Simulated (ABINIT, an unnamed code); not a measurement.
# Do two plane-wave codes agree on CdWO4 (P2/c)?, part 2 of 3

Aim: repeat a many-body step on CdWO4 (P2/c) in a second program.

ABINIT 10.8.3 and the unnamed code; LDA and many-body steps on it, plane waves. Known limits of the many-body steps: not at the basis limit; d shell near the gap, gap tends to lie low; no spin-orbit coupling; coarse k mesh.

So far. Step 3 (Screening, 2×2×2 mesh, 197 bands, screening to 114.3 eV): Local fields lower ε∞ by 11 %. On a Γ-centred mesh this coarse the value itself is usually too large, while a short band sum pulls it down. Step 4 (ABINIT, norm-conserving, Godby-Needs plasmon pole): The gap on the mesh goes from 3.00 eV to 4.83 eV, a correction of +1.83 eV.

**6. ABINIT, norm-conserving, contour deformation**

This step: G0W0 on LDA, plane waves, norm-conserving pseudopotentials.

Input file run.abi:

```
acell 3*1.0 Angstrom
rprim 
  5.040000000000 -0.000000000000 -0.000000000000
  -0.000000000000 5.870100000000 -0.000000000000
  -0.130957318200 -0.000000000000 5.082413107100
ntypat 3
znucl 48 74 8
natom 12
typat 1 1 2 2 3 3 3 3 3 3 3 3
xred 
  0.500000000000 0.697290000000 0.250000000000
  0.500000000000 0.302710000000 0.750000000000
  -0.000000000000 0.178550000000 0.250000000000
  -0.000000000000 0.821450000000 0.750000000000
  0.201800000000 0.095500000000 0.950400000000
  0.798200000000 0.095500000000 0.549600000000
  0.798200000000 0.904500000000 0.049600000000
  0.201800000000 0.904500000000 0.450400000000
  0.242000000000 0.370300000000 0.383900000000
  0.758000000000 0.370300000000 0.116100000000
  0.758000000000 0.629700000000 0.616100000000
  0.242000000000 0.629700000000 0.883900000000
pp_dirpath "pseudos"
pseudos "Cd.upf, W.upf, O.upf"
ecut 47
ngkpt 2 2 2
nshiftk 1
shiftk 0 0 0
kptopt 1
chksymbreak 0
istwfk *1
occopt 1
irdwfk 1
optdriver 4
nband 197
gwcalctyp 2
ecutsigx 47
symsigma 1
nkptgw 2
kptgw 
  0.0000000000 0.5000000000 0.0000000000
  0.0000000000 0.0000000000 0.0000000000
bdgw 
  57 61
  57 60
ecuteps 4.2
irdscr 1
gwmem 01
indata_prefix "in"
outdata_prefix "out"
tmpdata_prefix "tmp"
```

The run is started by

```console
$ OMP_NUM_THREADS=1 mpirun -n 16 abinit run.abi > log
```

Log:

```text
.Version 10.8.3 of ABINIT. v10.8.2 released Aug 2026.

 Symmetries : space group P2/c (# 13); Bravais mP (primitive monocl.)
[... echo of the input left out ...]
== DATASET  1 ==================================================================
-   mpi_nproc: 16, omp_nthreads: 1 (-1 if OMP is not activated)

--- !DatasetInfo
iteration_state: {dtset: 1, }
dimensions: {natom: 12, nkpt: 8, mband: 197, nsppol: 1, nspinor: 1, nspden: 1, mpw: 15656, }
cutoff_energies: {ecut:  47.0, pawecutdg:  -1.0, }
electrons: {nelect:   1.16000000E+02, charge:   0.00000000E+00, occopt:   1.00000000E+00, tsmear:   1.00000000E-02, }

 SIGMA: Calculation of the GW corrections

 Based on a program developped by R.W. Godby, V. Olevano, G. Onida, and L. Reining.
 Incorporated in ABINIT by V. Olevano, G.-M. Rignanese, and M. Torrent.
.Using double precision arithmetic ; gwpc =  8

[... cell and pseudopotentials left out ...]
--------------------------------------------------------------------------------

 ==== K-mesh for the wavefunctions ====
 Number of points in the irreducible wedge :     8
[... list of points left out ...]
 Together with  4 symmetry operations and time-reversal symmetry
 yields     8 points in the full Brillouin Zone.

 ==== Q-mesh for screening function ====
 Number of points in the irreducible wedge :     8
[... list of points left out ...]
 Together with  4 symmetry operations and time-reversal symmetry
 yields     8 points in the full Brillouin Zone.

 vcoul_init : cutoff-mode = AUXILIARY_FUNCTION
 q-points for optical limit:   1
     1)      0.000010    0.000020    0.000030
 setmesh: FFT mesh size selected  =    60x   72x   60
          total number of points  =       259200

 Number of electrons calculated from density =  116.0000; Expected =  116.0000
[...]
number of omega for Sigma on real axis              0
 max omega for Sigma on real axis  [eV]           0.00
 zcut for avoiding poles [eV]                     0.10

 EPSILON^-1 parameters (SCR file):
 dimension of the eps^-1 matrix on file            407
 dimension of the eps^-1 matrix used               407
 number of plane-waves for wavefunctions         15641
 number of bands                                   197
 number of q-points in IBZ                           8
 number of frequencies                              24
 number of real frequencies                         16
 number of imag frequencies                          8

 matrix elements of self-energy operator (all in [eV])

 Perturbative Calculation

--- !SelfEnergy_ee
iteration_state: {dtset: 1, }
kpoint     : [   0.000,    0.500,    0.000, ]
spin       : 1
KS_gap     :    2.998
QP_gap     :    4.776
Delta_QP_KS:    1.778
data: !SigmaeeData |
     Band     E0 <VxcDFT>   SigX SigC(E0)      Z dSigC/dE  Sig(E)    E-E0       E
       57   4.958 -19.439 -24.445   4.921   0.727  -0.375 -19.501  -0.062   4.896
       57   0.000   0.000   0.000  -0.000   0.000   0.000  -0.000  -0.000  -0.000
       58   5.524 -20.960 -25.788   4.790   0.747  -0.338 -20.989  -0.029   5.495
[...]
--- !SelfEnergy_ee
iteration_state: {dtset: 1, }
kpoint     : [   0.000,    0.000,    0.000, ]
spin       : 1
KS_gap     :    3.643
QP_gap     :    5.409
Delta_QP_KS:    1.767
data: !SigmaeeData |
     Band     E0 <VxcDFT>   SigX SigC(E0)      Z dSigC/dE  Sig(E)    E-E0       E
[...]
60   9.354 -18.087 -12.337  -3.378   0.771  -0.297 -16.259   1.828  11.183
       60   0.000   0.000   0.000   0.000   0.000   0.000   0.000   0.000   0.000

== END DATASET(S) ==============================================================
================================================================================

 -outvars: echo values of variables after computation  --------
           etotal      0.0000000000E+00
            nband         197
             nkpt           8
          spgroup          13
 [... the other variables as echoed above ...]

 Calculation completed.
```

Numbers from this step:

```yaml
g0w0_gap_on_the_points_computed: 4.775 eV
starting_gap_on_the_mesh: 2.998 eV
k_of_the_valence_top: 0, 0.5, 0
k_of_the_conduction_bottom: 0, 0.5, 0
z_at_the_valence_top: 0.747
z_at_the_conduction_bottom: 0.787
least_direct_g0w0_gap_on_the_computed_points: 4.775 eV
```

Against G0W0 in ABINIT (2×2×2 mesh, 197 bands, screening to 114.3 eV, Godby-Needs plasmon pole), the gap moves by −0.053 eV.

**7. The unnamed code, norm-conserving, Godby-Needs plasmon pole**

This step: unnamed code; G0W0 on LDA, plane waves, norm-conserving pseudopotentials.

Now the one-shot GW correction: screening in the RPA, then the self-energy of the levels asked for.

Input file input.yaml:

```yaml
crystal:
  lattice:
    - [5.04, 0.0, 0.0]
    - [0.0, 5.8701, 0.0]
    - [-0.1309573182, 0.0, 5.0824131071]
  atoms:
    - { symbol: Cd, position: [0.5, 0.69729, 0.25] }
    - { symbol: Cd, position: [0.5, 0.30271, 0.75] }
    - { symbol: W, position: [0.0, 0.17855, 0.25] }
    - { symbol: W, position: [0.0, 0.82145, 0.75] }
    - { symbol: O, position: [0.2018, 0.0955, 0.9504] }
    - { symbol: O, position: [0.7982, 0.0955, 0.5496] }
    - { symbol: O, position: [0.7982, 0.9045, 0.0496] }
    - { symbol: O, position: [0.2018, 0.9045, 0.4504] }
    - { symbol: O, position: [0.242, 0.3703, 0.3839] }
    - { symbol: O, position: [0.758, 0.3703, 0.1161] }
    - { symbol: O, position: [0.758, 0.6297, 0.6161] }
    - { symbol: O, position: [0.242, 0.6297, 0.8839] }
kpoints:
  mp_grid: { grid: [2, 2, 2] }
hamiltonian:
  xc: lda
  pseudopotentials: { kind: nc, accuracy: standard }
scf:
  occupations: { method: fixed }
gw:
  n_empty_bands: 139
  ecut_chi: 114.29
  qp_bands: [v2, c2]
  qp_kpoints: [[0.0, 0.5, 0.0], [0.0, 0.0, 0.0]]
  screening: { model: godby_needs }
  pair_densities: pseudo
  plasmon_pole_fit_frequency: 32.6147
basis:
  ecutwfc: 1278.94
```

The run is started by

```console
$ dft run input.yaml --threads 16 --pin off --max-ram 29491MiB --backend cpu --events-out ev --progress --plain --runs-dir out
```

Log:

```text
Warning: basis.ecutwfc = 1278.94 eV is below the records' recommended 1387.780699 eV, and the density's cutoff is lower with it unless basis.ecutrho_ratio is high enough to keep the records' density cutoff: compare with a run at a higher cutoff
Engine: dft, x86_64-unknown-linux-gnu
Pseudopotentials: kind: nc
Pseudopotential: Cd, nc, valence charge 20, recommended cutoff 1387.780699 eV (normal), Cd.nc.paw (PseudoDojo's, or run here from an input of PseudoDojo's; its table is named by hamiltonian.pseudopotentials.accuracy)
Pseudopotential: W, nc, valence charge 14, recommended cutoff 952.398519 eV (normal), W.nc.paw (PseudoDojo's, or run here from an input of PseudoDojo's; its table is named by hamiltonian.pseudopotentials.accuracy)
Pseudopotential: O, nc, valence charge 6, recommended cutoff 1142.878222 eV (normal), O.nc.paw (PseudoDojo's, or run here from an input of PseudoDojo's; its table is named by hamiltonian.pseudopotentials.accuracy)
Functional definition: SPW92
  exchange = slater_x
  correlation = pw_c
Crystal: 12 atoms, lattice volume = 150.365 Å³
Basis set: ecut = 1278.94 eV, 15641 PW (Γ)
Bands: 70, of which v1, the nominal top of the filled ones, is band 58 counted from 1 (57 counted from 0)
Symmetry: 4 space group operations
Space group: P2/c (ITA 13), of the structure as read, at distance tolerance 5.3e-5 Å
k-points: 8
Non-local potential: Cd, projectors of the file, l = 0: 2, l = 1: 2, l = 2: 2
Non-local potential: W, projectors of the file, l = 0: 2, l = 1: 2, l = 2: 2, l = 3: 2
Non-local potential: O, projectors of the file, l = 0: 2, l = 1: 2, l = 2: 1
Initial density: superposition of atomic densities (chi_scale 0.1, normalization cell, long waves kept (reshape's long-wave potential 0.18 eV rms))
Initial wavefunctions: pseudopotential atomic-orbital guess
Functional: x = slater, c = lda
SCF iter   1: F=—  HF=-17282.422806 eV  |F-HF|=—  |Δ(HF+E_count)|=         —  Δρ=1.40e-1  dr2=3.92e1  ethr=3.10e-3  ⟨swp⟩=5.0  Hψ=2162  notcnv=0  defer=76
preconditioner: auto → Resta (q_TF=auto, 2.613 Å⁻¹)  ε∞=5.0  [insulator: Δε(μ)=3.426 eV  Ē_g=13.844 eV  n_scr=40 (ndim 8)  ℏωp=27.8 eV  f_vac=0.019  ε∞_Penn≈5.0]
SCF iter   2: F=—  HF=-17271.890072 eV  |F-HF|=—  |Δ(HF+E_count)|=    1.05e1  Δρ=5.06e-2  dr2=3.43e0  ethr=3.10e-3  ⟨swp⟩=3.5  Hψ=1222  notcnv=0  defer=73
SCF iter   3: F=—  HF=-17270.852339 eV  |F-HF|=—  |Δ(HF+E_count)|=    1.04e0  Δρ=2.24e-2  dr2=6.91e-1  ethr=2.96e-3  ⟨swp⟩=2.2  Hψ=867  notcnv=0  defer=73
SCF iter   4: F=—  HF=-17270.658495 eV  |F-HF|=—  |Δ(HF+E_count)|=   1.94e-1  Δρ=9.14e-3  dr2=1.16e-1  ethr=5.96e-4  ⟨swp⟩=3.0  Hψ=1046  notcnv=0  defer=76
SCF iter   5: F=—  HF=-17270.622484 eV  |F-HF|=—  |Δ(HF+E_count)|=   3.60e-2  Δρ=3.99e-3  dr2=2.53e-2  ethr=1.00e-4  ⟨swp⟩=2.4  Hψ=860  notcnv=0  defer=78
SCF iter   6: F=—  HF=-17270.617800 eV  |F-HF|=—  |Δ(HF+E_count)|=   4.68e-3  Δρ=1.46e-3  dr2=2.89e-3  ethr=2.18e-5  ⟨swp⟩=2.1  Hψ=1017  notcnv=0  defer=80
SCF iter   7: F=—  HF=-17270.617531 eV  |F-HF|=—  |Δ(HF+E_count)|=   2.68e-4  Δρ=5.02e-4  dr2=3.87e-4  ethr=2.49e-6  ⟨swp⟩=2.1  Hψ=942  notcnv=0  defer=80
SCF iter   8: F=—  HF=-17270.617548 eV  |F-HF|=—  |Δ(HF+E_count)|=   1.71e-5  Δρ=9.77e-5  dr2=1.22e-5  ethr=3.33e-7  ⟨swp⟩=2.4  Hψ=864  notcnv=0  defer=49
SCF iter   9: F=—  HF=-17270.617554 eV  |F-HF|=—  |Δ(HF+E_count)|=   5.19e-6  Δρ=2.99e-5  dr2=7.90e-7  ethr=1.05e-8  ⟨swp⟩=2.6  Hψ=1004  notcnv=0  defer=41
SCF iter  10: F=-17270.617554 eV  HF=-17270.617554 eV  |F-HF|=4.18e-9  |Δ(HF+E_count)|=   3.31e-8  Δρ=4.90e-6  dr2=2.30e-8  ethr=8.62e-11  ⟨swp⟩=13.2  Hψ=2576  notcnv=0
SCF 1 converged in 10 iterations: F = -17270.617554 eV  dr2 = 2.30e-8
NSCF: frozen V_eff on 8 k-points
G₀W₀ screening: q 1/8
[... further progress lines ...]
NSCF: frozen V_eff on 1 k-points
NSCF: frozen V_eff on 1 k-points
SCF converged after 10 iterations
Free energy (F): -17270.617554 eV
Harris-Foulkes:  -17270.617554 eV  (|F-HF|=4.18e-9)
Internal energy: -17270.617554 eV  (E = F + TS)
E sigma→0 (E₀):  -17270.617554 eV
Fermi energy:    8.732700 eV
--- Per-component energies (eV) ---
  E_band       = -1373.189778
  E_kinetic    = 6844.443445
  E_local      = -14943.302116  (includes V_loc(G=0)·N_el)
  E_nonlocal   = 321.327665
  E_hartree    = 4588.263201
  E_xc         = -3096.927078
  E_vxc        = -2772.175664  (∫ρ·V_xc dr)
  E_ewald      = -10984.422672
  E_smearing   = -0.000000  (= −TS)
  E_closure    = -0.000000  (closes the sum)
  Σ components = -17270.617554   (vs F -17270.617554, Δ=0.00e0)
--- Band table (eV; the first three rows and the last of 8) ---
  k-point 0: bands = [... 54 lower, 8.0968, 8.2145, 8.4238, 8.4690, 12.1116, 12.5638, 12.5719, 12.7225, ... 8 higher]
  k-point 1: bands = [... 54 lower, 8.1786, 8.1786, 8.6111, 8.6111, 12.1532, 12.1532, 12.6289, 12.6289, ... 8 higher]
  k-point 2: bands = [... 54 lower, 7.9347, 8.0361, 8.1650, 8.7327, 11.7296, 12.6176, 12.6196, 12.9495, ... 8 higher]
  k-point 7: bands = [... 54 lower, 7.8956, 7.8956, 8.2901, 8.2901, 12.4488, 12.4488, 12.6869, 12.6869, ... 8 higher]
--- G₀W₀: ω_p = 32.6147 eV, 8 q-points, 139 empty bands' worth ---
  eigenvalues of the whole cell's RPA ε∞ on this k-mesh (on a slab, of 1 + 4πα/V) = 4.6876, 4.9967, 5.1776; static W/v taken at q = 0 is 0.201058
  GN-PPA: 499090/1398949 pairs with Re ω̃² < 0 across q-mesh
  bands read: the sum over 197 bands ends inside a degenerate multiplet in 4 slots, whose members it reads at an even weight; the widest, k=1: bands 197 to 198 (counted from 1) at 1/2 each
    ik  band        ε_KS         Σx   Σc(E_QP)       V_xc       Z   E_QP_lin       E_QP  E_QP is
     0    57      8.4238   -25.1783     5.1997   -19.7626  0.7752     8.2075     8.2078  root
     0    58      8.4690   -25.9378     4.9045   -20.8222  0.7863     8.2576     8.2579  root
     0    59     12.1116   -11.8660    -3.6202   -17.1669  0.8195    13.8016    13.7923  root
     0    60     12.5638   -12.3333    -3.9285   -18.0844  0.8155    14.3966    14.3864  root
     2    57      8.1650   -24.8544     5.1708   -19.4388  0.7754     7.9198     7.9202  root
     2    58      8.7327   -26.1895     5.0417   -20.9546  0.7849     8.5393     8.5395  root
     2    59     11.7296   -11.4403    -3.9699   -17.1021  0.8241    13.4303    13.4215  root
     2    60     12.6176   -11.0017    -3.9820   -16.6562  0.8233    14.2979    14.2900  root
```

The job ended after 12 s (16 threads; peak memory 3.5 GiB; 2.8 min of CPU time).

Reading the cycles: dr2 is the Hartree energy of the density residual (eV), the measure of convergence; HF is the Harris–Foulkes estimate of the energy, which meets the free energy F at convergence.

Numbers from this step:

```
G0W0 gap on the points computed : 4.882 eV
starting gap on the mesh        : 2.997 eV
Z at the valence top            : 0.7849
Z at the conduction bottom      : 0.8241
k of the valence top            : 0, -0.5, 0
k of the conduction bottom      : 0, -0.5, 0
gap by the linearised equation  : 4.891 eV
```

Against G0W0 in ABINIT (2×2×2 mesh, 197 bands, screening to 114.3 eV, Godby-Needs plasmon pole), the gap moves by +0.054 eV.

[end of part 2 of 3]

[Paths, hosts, dates, memory and timing lines, banners, echoed tables and standing remarks are left out of the program output.]

[Logs are printed without paths, hosts, clocks, repeated set-up lines and the standing remarks that a program may print on its own settings, such as how far it seeks lower states.]

[Runs of the session that timed out or met a known fault of the program may be left out.]

[Hosts, paths, dates, database ids (printed as entryN), source tags and the programs' standing remarks are cut or masked in the printed files.]

[G0W0 gaps are taken among the corrected bands and points alone; a level outside them can change the order at an edge.]

[Where the unnamed code stands beside ABINIT at settings called matched, ABINIT's density can come from a denser mesh and the files from another edition; pairs whose starting gaps differed by over 0.03 eV were left out, so agreement reads better than it is.]
